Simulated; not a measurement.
**NaNbO3 (Lueshite): the dielectric response by several routes**

How strongly does NaNbO3 (Lueshite) screen? Routes: perturbation theory, a sum over states and the RPA step of G0W0.

Program: an electronic-structure code. Level of theory: linear response on LDA, plane waves, PAW. Results are calculated unless marked as measured.

The database entry behind the starting cell is an old determination (1925), so it need not match the best structure at ambient conditions.

## Step 1: Set-up

The structure is cubic, space group Pm-3m (No. 221). Conventional cell: a = 3.906 Å, b = 3.906 Å, c = 3.906 Å, α = 90.00°, β = 90.00°, γ = 90.00°. Nearest to Na lie 12 O at 2.76 Å. Nb has 6 O at 1.95 Å nearest. Nearest to O lie 2 Nb at 1.95 Å and 4 Na at 2.76 Å. Farther neighbours and most contacts between anions are not listed.

The cell and positions come from the Crystallography Open Database and are kept as given unless a step says otherwise. The default PAW set here is soft_2. Its files were made with PBE.

## Step 2: Response to a homogeneous field

The response to a uniform field gives ε∞, a yardstick for the screening that GW builds on its mesh.

This step: dielectric response by perturbation theory, LDA, plane waves, PAW.

input.yaml

```yaml
crystal:
  lattice:
    - [3.906, 0.0, 0.0]
    - [0.0, 3.906, 0.0]
    - [0.0, 0.0, 3.906]
  atoms:
    - { symbol: Na, position: [0.0, 0.0, 0.0] }
    - { symbol: Nb, position: [0.5, 0.5, 0.5] }
    - { symbol: O, position: [0.5, 0.5, 0.0] }
    - { symbol: O, position: [0.0, 0.5, 0.5] }
    - { symbol: O, position: [0.5, 0.0, 0.5] }
kpoints:
  mp_grid: { grid: [6, 6, 6] }
hamiltonian:
  xc: lda
scf:
  occupations: { method: fixed }
dielectric: {}
```

On the command line:

```
$ dft run input.yaml --threads 2 --pin off --max-ram 92160MiB --backend cuda --events-out ev --progress --plain --runs-dir out --devices 1 --max-vram 13GiB  # rebuilt from the run's record
```

Numbers of over 12 decimals in the logs are rounded to 6 here.

Log:

```text
GPUs: using 1 of 1 available (devices: 1).
Engine: dft, x86_64-unknown-linux-gnu
Pseudopotentials: kind: paw
Pseudopotential: Na, paw, valence charge 9, recommended cutoff 420 eV (normal), Na.paw
Pseudopotential: Nb, paw, valence charge 13, recommended cutoff 420 eV (normal), Nb.paw
Pseudopotential: O, paw, valence charge 6, recommended cutoff 420 eV (normal), O.paw
Functional definition: SPW92
  exchange = slater_x
  correlation = pw_c
device memory: the entry about to start is reckoned to put 1.3 GiB on a device that reports 59.5 GiB free (of which the cap on the GPU budget leaves the run 13.0 GiB)
GPU FFT provider: cuFFT
GPU libraries: cuBLAS 13.8.2, cuFFT 12.4.0, cuSOLVER 12.3.4
Crystal: 5 atoms, lattice volume = 59.593 Å³
Basis set: ecut = 420 eV, 1189 PW (Γ), exchange–correlation on 54×54×54 points (8 copies of the dense FFT grid, shifted against one another)
Bands: 25, of which v1, the nominal top of the filled ones, is band 20 counted from 1 (19 counted from 0)
Symmetry: 48 space group operations
k-points: 40 of 216 (irreducible under 8 space group operations, time reversal used)
Non-local potential: Na, projectors of the file, l = 0: 3, l = 1: 2, l = 2: 1
Non-local potential: Nb, projectors of the file, l = 0: 3, l = 1: 2, l = 2: 2, l = 3: 1
Non-local potential: O, projectors of the file, l = 0: 2, l = 1: 2, l = 2: 1
PAW form: soft (Blöchl's): semilocal exchange-correlation on the pseudo side does not see the compensation charge
PAW frozen core: Na, regenerated for the run's functional, and the local potential with it (the file was generated under x = pbe(κ = 0.804, μ = 0.219515), c = pbe(β = 0.066725))
PAW frozen core: Nb, regenerated for the run's functional, and the local potential with it (the file was generated under x = pbe(κ = 0.804, μ = 0.219515), c = pbe(β = 0.066725))
PAW frozen core: O, regenerated for the run's functional, and the local potential with it (the file was generated under x = pbe(κ = 0.804, μ = 0.219515), c = pbe(β = 0.066725))
PAW one-centre angular grid: Na, 110 points (default); XC on 64 Gauss nodes
PAW one-centre angular grid: Nb, 590 points (default); XC on 64 Gauss nodes
PAW one-centre angular grid: O, 110 points (default); XC on 64 Gauss nodes
Initial density: superposition of atomic densities (neutral atoms: chi_scale 0, normalization atom), corrected by the library's trained network
Initial wavefunctions: pseudopotential atomic-orbital guess
GPU buffer pool allocated for 19683 grid points (all kernels)
GPU transforms: local potential and band sums: pruned to the plane-wave sphere, on 27×27×27
Functional: x = slater, c = lda
SCF iter   1: F=—  HF=-7580.181498 eV  |F-HF|=—  |Δ(HF+E_count)|=         —  Δρ=1.85e-2  dr2=1.85e-1  ethr=1.77e-3  ⟨swp⟩=4.4  Hψ=4125  notcnv=0  defer=91
preconditioner: auto → Resta (q_TF=auto, 2.553 Å⁻¹)  ε∞=4.2  [insulator: Δε(μ)=1.407 eV  Ē_g=14.658 eV  n_scr=18 (ndim 8)  ℏωp=26.3 eV  f_vac=0.037  ε∞_Penn≈4.2]
SCF iter   2: F=—  HF=-7580.140760 eV  |F-HF|=—  |Δ(HF+E_count)|=   4.07e-2  Δρ=6.80e-3  dr2=1.97e-2  ethr=4.62e-4  ⟨swp⟩=2.1  Hψ=1751  notcnv=0  defer=102
SCF iter   3: F=—  HF=-7580.136290 eV  |F-HF|=—  |Δ(HF+E_count)|=   4.47e-3  Δρ=2.43e-3  dr2=2.98e-3  ethr=4.92e-5  ⟨swp⟩=2.0  Hψ=1472  notcnv=0  defer=109
SCF iter   4: F=—  HF=-7580.135304 eV  |F-HF|=—  |Δ(HF+E_count)|=   9.86e-4  Δρ=4.99e-4  dr2=1.64e-4  ethr=7.46e-6  ⟨swp⟩=2.0  Hψ=1368  notcnv=0  defer=110
SCF iter   5: F=—  HF=-7580.135185 eV  |F-HF|=—  |Δ(HF+E_count)|=   1.19e-4  Δρ=1.26e-4  dr2=1.47e-5  ethr=4.10e-7  ⟨swp⟩=2.4  Hψ=1526  notcnv=0  defer=48
SCF iter   6: F=—  HF=-7580.135189 eV  |F-HF|=—  |Δ(HF+E_count)|=   4.40e-6  Δρ=3.31e-5  dr2=7.02e-7  ethr=3.68e-8  ⟨swp⟩=2.0  Hψ=1402  notcnv=0  defer=42
SCF iter   7: F=—  HF=-7580.135337 eV  |F-HF|=—  |Δ(HF+E_count)|=   1.48e-4  Δρ=4.70e-6  dr2=1.29e-8  ethr=1.76e-9  ⟨swp⟩=2.2  Hψ=1762  notcnv=0  defer=42
SCF iter   8: F=—  HF=-7580.135337 eV  |F-HF|=—  |Δ(HF+E_count)|=   2.00e-9  Δρ=1.15e-6  dr2=4.14e-10  ethr=3.22e-11  ⟨swp⟩=2.7  Hψ=1626  notcnv=0  defer=42
SCF iter   9: F=-7580.135337 eV  HF=-7580.135337 eV  |F-HF|=2.73e-12  |Δ(HF+E_count)|=  1.15e-10  Δρ=1.79e-7  dr2=2.09e-11  ethr=1.00e-12  ⟨swp⟩=7.8  Hψ=2811  notcnv=0
SCF 1 converged in 9 iterations: F = -7580.135337 eV  dr2 = 2.09e-11
  greatest PAW one-centre occupation: 0.999 electrons in one spin orbital (limit 2), on the Na atom at site 0 (counted from 0), in its partial waves of l = 0
the response reads at least the filled bands of the reference SCF and the lowest empty band at each k-point, and that SCF's band table does not vouch for those bands. The notice of the band table in this run's record says why
device memory: the entry about to start is reckoned to put 0.1 GiB on a device that reports 59.4 GiB free (of which the cap on the GPU budget leaves the run 13.0 GiB)
device memory: the entry about to start is reckoned to put 0.6 GiB on a device that reports 59.4 GiB free (of which the cap on the GPU budget leaves the run 13.0 GiB)
DFPT response loops at Γ: preconditioner auto → none (the input reference at scf.mixing.eps_inf says where Resta's filter doesn't serve); β = 0.50; Broyden in place of MSR1
── the response to a field inside a basis, on 8×8×8 k-points: an SCF that follows is theirs, and a resumed run solves both again ──
device memory: the entry about to start is reckoned to put 0.2 GiB on a device that reports 58.9 GiB free (of which the cap on the GPU budget leaves the run 13.0 GiB)
GPU FFT provider: cuFFT
GPU libraries: cuBLAS 13.8.2, cuFFT 12.4.0, cuSOLVER 12.3.4
Bands: 21, of which v1, the nominal top of the filled ones, is band 20 counted from 1 (19 counted from 0)
k-points: 20 of 512
Initial density: handed on by an earlier stage of this run
Initial wavefunctions: pseudopotential atomic-orbital guess (no wavefunctions were taken with the density)
GPU buffer pool allocated for 19683 grid points (all kernels)
GPU transforms: band sums: pruned to the plane-wave sphere, on 27×27×27
Eigensolver: Dense (20 Hₖ)
SCF iter   1: F=—  HF=-7580.142682 eV  |F-HF|=—  |Δ(HF+E_count)|=         —  Δρ=7.01e-4  dr2=4.72e-5  ethr=1.00e-1
preconditioner: auto → Resta (q_TF=auto, 2.553 Å⁻¹)  ε∞=5.3  [insulator: Δε(μ)=1.966 eV  Ē_g=12.702 eV  n_scr=18 (ndim 8)  ℏωp=26.3 eV  f_vac=0.033  ε∞_Penn≈5.3]
SCF iter   2: F=—  HF=-7580.142666 eV  |F-HF|=—  |Δ(HF+E_count)|=   1.54e-5  Δρ=3.31e-4  dr2=1.62e-5  ethr=1.18e-7
SCF iter   3: F=—  HF=-7580.142664 eV  |F-HF|=—  |Δ(HF+E_count)|=   2.54e-6  Δρ=1.25e-4  dr2=4.49e-6  ethr=4.06e-8
SCF iter   4: F=-7580.142663 eV  HF=-7580.142663 eV  |F-HF|=5.70e-8  |Δ(HF+E_count)|=   1.07e-6  Δρ=1.59e-5  dr2=9.64e-8  ethr=1.12e-8
SCF 1 converged in 4 iterations: F = -7580.142663 eV  dr2 = 9.64e-8
device memory: the entry about to start is reckoned to put 0.1 GiB on a device that reports 58.8 GiB free (of which the cap on the GPU budget leaves the run 13.0 GiB)
device memory: the entry about to start is reckoned to put 0.9 GiB on a device that reports 58.8 GiB free (of which the cap on the GPU budget leaves the run 12.9 GiB)
DFPT response loops at Γ: mixed as the last ones told, above
SCF converged after 9 iterations
Free energy (F): -7580.135337 eV
Harris-Foulkes:  -7580.135337 eV  (|F-HF|=2.73e-12)
Internal energy: -7580.135337 eV  (E = F + TS)
E sigma→0 (E₀):  -7580.135337 eV
Fermi energy:    7.453626 eV
--- Per-component energies (eV) ---
  E_band       = -370.308570
  E_kinetic    = 1042.053608
  E_local      = -3097.894502  (includes V_loc(G=0)·N_el)
  E_nonlocal   = 384.403995
  E_hartree    = 1052.407327
  E_xc         = -431.519221
  E_vxc        = -543.786092  (∫ρ·V_xc dr)
  E_paw        = -3649.668007  (= ΣΔE_a)
  E_vpaw       = -259.907592  (= ΣTr[D̂ρ^β])
  E_aug_tail   = 0.007495  (compensation charges beyond the density's cutoff)
  E_ewald      = -2880.783380
  E_core_change = 0.857349  (= ΣΔE_core)
  E_smearing   = -0.000000  (= −TS)
  E_closure    = -0.000000  (closes the sum)
  Σ components = -7580.135337   (vs F -7580.135337, Δ=0.00e0)
--- Band table (eV; the first three rows and the last of 40) ---
  k-point 0: bands = [... 16 lower, 6.2729, 6.7022, 6.7022, 6.7022, 9.1269, 9.1269, 9.1269, 12.1742, ... 1 higher]
  k-point 1: bands = [... 16 lower, 5.8739, 6.1687, 6.6297, 6.6297, 9.1484, 9.9745, 9.9745, 12.6781, ... 1 higher]
  k-point 2: bands = [... 16 lower, 5.4433, 5.9675, 6.6124, 6.6124, 9.1921, 11.3611, 11.3611, 13.6294, ... 1 higher]
  k-point 39: bands = [... 16 lower, 2.8432, 7.4536, 7.4536, 7.4536, 13.3114, 13.3114, 13.3114, 14.6322, ... 1 higher]
--- Dielectric response (ions clamped): 3 representative field directions + reference, inside a basis on a mesh of 512 k-points (Σ response iterations 15) ---
  ε∞ (high-frequency dielectric tensor):
        6.021784    -0.000000     0.000000
       -0.000000     6.021784     0.000000
        0.000000     0.000000     6.021784
  Born effective charges Z* (e; rows j = field, columns β = displacement):
    site 0:
         1.12844    0.00000    0.00000
         0.00000    1.12844    0.00000
         0.00000   -0.00000    1.12844
    site 1:
         9.37382    0.00000    0.00000
         0.00000    9.37382    0.00000
         0.00000    0.00000    9.37382
    site 2:
        -1.67353    0.00000    0.00000
        -0.00000   -1.67353    0.00000
        -0.00000   -0.00000   -7.15519
    site 3:
        -7.15519   -0.00000   -0.00000
        -0.00000   -1.67353    0.00000
         0.00000   -0.00000   -1.67353
    site 4:
        -1.67353    0.00000    0.00000
         0.00000   -7.15519    0.00000
         0.00000   -0.00000   -1.67353
  Z* charge neutrality: 4.830e-3 e pre-enforcement
  solved inside a basis spanned on kpoints, on 8×8×8 k-points, its susceptibility summed on 10×10×10: ε∞ is read to err by 2.2e-2, Z* by 5.6e-2 e (field_mesh: kpoints solves on kpoints); Z* is corrected for what the basis lacks
```

The job ended after 12 s (1 × NVIDIA H100 80GB HBM3 (shared by 6 runs) with 2 threads of AMD EPYC 7R13 (Zen 3), shared host; peak memory 1.2 GiB; 18 s of CPU time).

This step gave:

```
stated error of ε∞ : 0.022
```

One over ε∞ averages 0.17, under the quarter of exact exchange in PBE0, which by this rule of thumb may open the gap too far.

High-frequency dielectric tensor:

```
6.02 0.00 0.00
0.00 6.02 0.00
0.00 0.00 6.02
```

Born effective charge (e), principal values of the symmetric part by kind of site:

| atom | atoms with these values | low | middle | high | mean |
| --- | --- | --- | --- | --- | --- |
| Na1 | 1 | 1.13 | 1.13 | 1.13 | 1.13 |
| Nb2 | 1 | 9.37 | 9.37 | 9.37 | 9.37 |
| O3 | 3 | -7.16 | -1.67 | -1.67 | -3.50 |

In full for Na1:

```
1.13 0.00 0.00
0.00 1.13 0.00
0.00 0.00 1.13
```

## Step 3: Independent-particle spectrum

The independent-particle spectrum shows where the oscillator strength lies, before excitons and local fields.

This step: independent-particle optics on LDA, plane waves, PAW.

input.yaml, as its differences from that of step 2:

```diff
@@ -17,2 +17,4 @@
   occupations: { method: fixed }
-dielectric: {}
+  n_extra_bands: 40
+output:
+  optics: { e_range: [0, 25], de: 0.1, sigma: 0.2 }
```

Log:

```text
[...]
GPUs: using 1 of 1 available (devices: 1).
[...]
GPU FFT provider: cuFFT
GPU libraries: cuBLAS 13.8.2, cuFFT 12.4.0, cuSOLVER 12.3.4
Crystal: 5 atoms, lattice volume = 59.593 Å³
Basis set: ecut = 420 eV, 1189 PW (Γ)
Bands: 60, of which v1, the nominal top of the filled ones, is band 20 counted from 1 (19 counted from 0)
Symmetry: 48 space group operations
[...]
k-points: 20 of 216
[...]
GPU buffer pool allocated for 19683 grid points (all kernels)
[...]
SCF iter   1: F=—  HF=-7580.181449 eV  |F-HF|=—  |Δ(HF+E_count)|=         —  Δρ=1.85e-2  dr2=1.84e-1  ethr=1.77e-3  ⟨swp⟩=4.0  Hψ=4306  notcnv=0  defer=702
[...]
SCF iter   9: F=-7580.135339 eV  HF=-7580.135339 eV  |F-HF|=9.09e-13  |Δ(HF+E_count)|=  1.36e-11  Δρ=2.43e-8  dr2=1.41e-13  ethr=1.00e-12  ⟨swp⟩=11.8  Hψ=8253  notcnv=0
SCF 1 converged in 9 iterations: F = -7580.135339 eV  dr2 = 1.41e-13
[...]
Optics k sum: 0 of 20 k-points
Optics k sum: 1 of 20 k-points
[...]
Optics k sum: 20 of 20 k-points
[...]
SCF converged after 9 iterations
Free energy (F): -7580.135339 eV
[...]
Internal energy: -7580.135339 eV  (E = F + TS)
E sigma→0 (E₀):  -7580.135339 eV
Fermi energy:    7.453627 eV
[...]
--- Band table (eV; the first three rows and the last of 20) ---
  k-point 0: bands = [... 16 lower, 6.2729, 6.7022, 6.7022, 6.7022, 9.1269, 9.1269, 9.1269, 12.1742, ... 36 higher]
  k-point 1: bands = [... 16 lower, 5.8739, 6.1687, 6.6297, 6.6297, 9.1484, 9.9745, 9.9745, 12.6781, ... 36 higher]
  k-point 2: bands = [... 16 lower, 5.4433, 5.9675, 6.6124, 6.6124, 9.1921, 11.3611, 11.3611, 13.6294, ... 36 higher]
  k-point 19: bands = [... 16 lower, 2.8432, 7.4536, 7.4536, 7.4536, 13.3114, 13.3114, 13.3114, 14.6322, ... 36 higher]
```

The job ended after 14 s (1 × NVIDIA H100 80GB HBM3 (shared by 6 runs) with 2 threads; peak memory 1.2 GiB).

Numbers from this step:

| Quantity | Value |
| --- | --- |
| ε∞ without local fields (xx, yy, zz) | 6.197, 6.197, 6.197 |
| electrons in the f-sum (xx, yy, zz) | 25.26, 25.26, 25.26 |
| bands in the explicit sum (the static value is completed to all bands) | 60 |

The sum gives ε∞ = 6.20 without local fields.

The ε₂, xx=yy=zz has structure finer than the step of the table below, so its rows give means over 1 eV, whole bins alone (the curve runs from 0 to 25 eV). Peaks (eV: height): 5.5: 7.63, 8.9: 4.76, 12.2: 3.39.

Independent particles, no local fields, Gaussian width 0.2 eV. The ε₂, xx=yy=zz by photon energy; means over each step:

| photon energy (eV) | ε₂, xx=yy=zz |
| --- | --- |
| 1 | 0 |
| 2 | 0.165 |
| 3 | 4.10 |
| 4 | 6.25 |
| 5 | 7.08 |
| 6 | 3.82 |
| 7 | 2.09 |
| 8 | 3.52 |
| 9 | 4.18 |
| 10 | 2.66 |
| 11 | 2.24 |
| 12 | 2.58 |
| 13 | 1.61 |
| 14 | 1.20 |
| 15 | 1.73 |
| 16 | 1.38 |
| 17 | 1.07 |
| 18 | 1.11 |
| 19 | 1.21 |
| 20 | 1.45 |
| 21 | 1.01 |
| 22 | 0.701 |
| 23 | 0.687 |
| 24 | 0.656 |

(Continued in part 2 of 2.)

[Paths, hosts, dates, memory and timing lines, banners, echoed tables and standing remarks are left out of the program output.]

[Logs are printed without paths, hosts, clocks, repeated set-up lines and the standing remarks that a program may print on its own settings, such as how far it seeks lower states.]

[Runs of the session that timed out or met a known fault of the program may be left out.]

[Cells called generated may have been cut or substituted from an entry of the Crystallography Open Database or the Materials Project.]

[Hosts, paths, dates, database ids (printed as entryN), source tags and the programs' standing remarks are cut or masked in the printed files.]
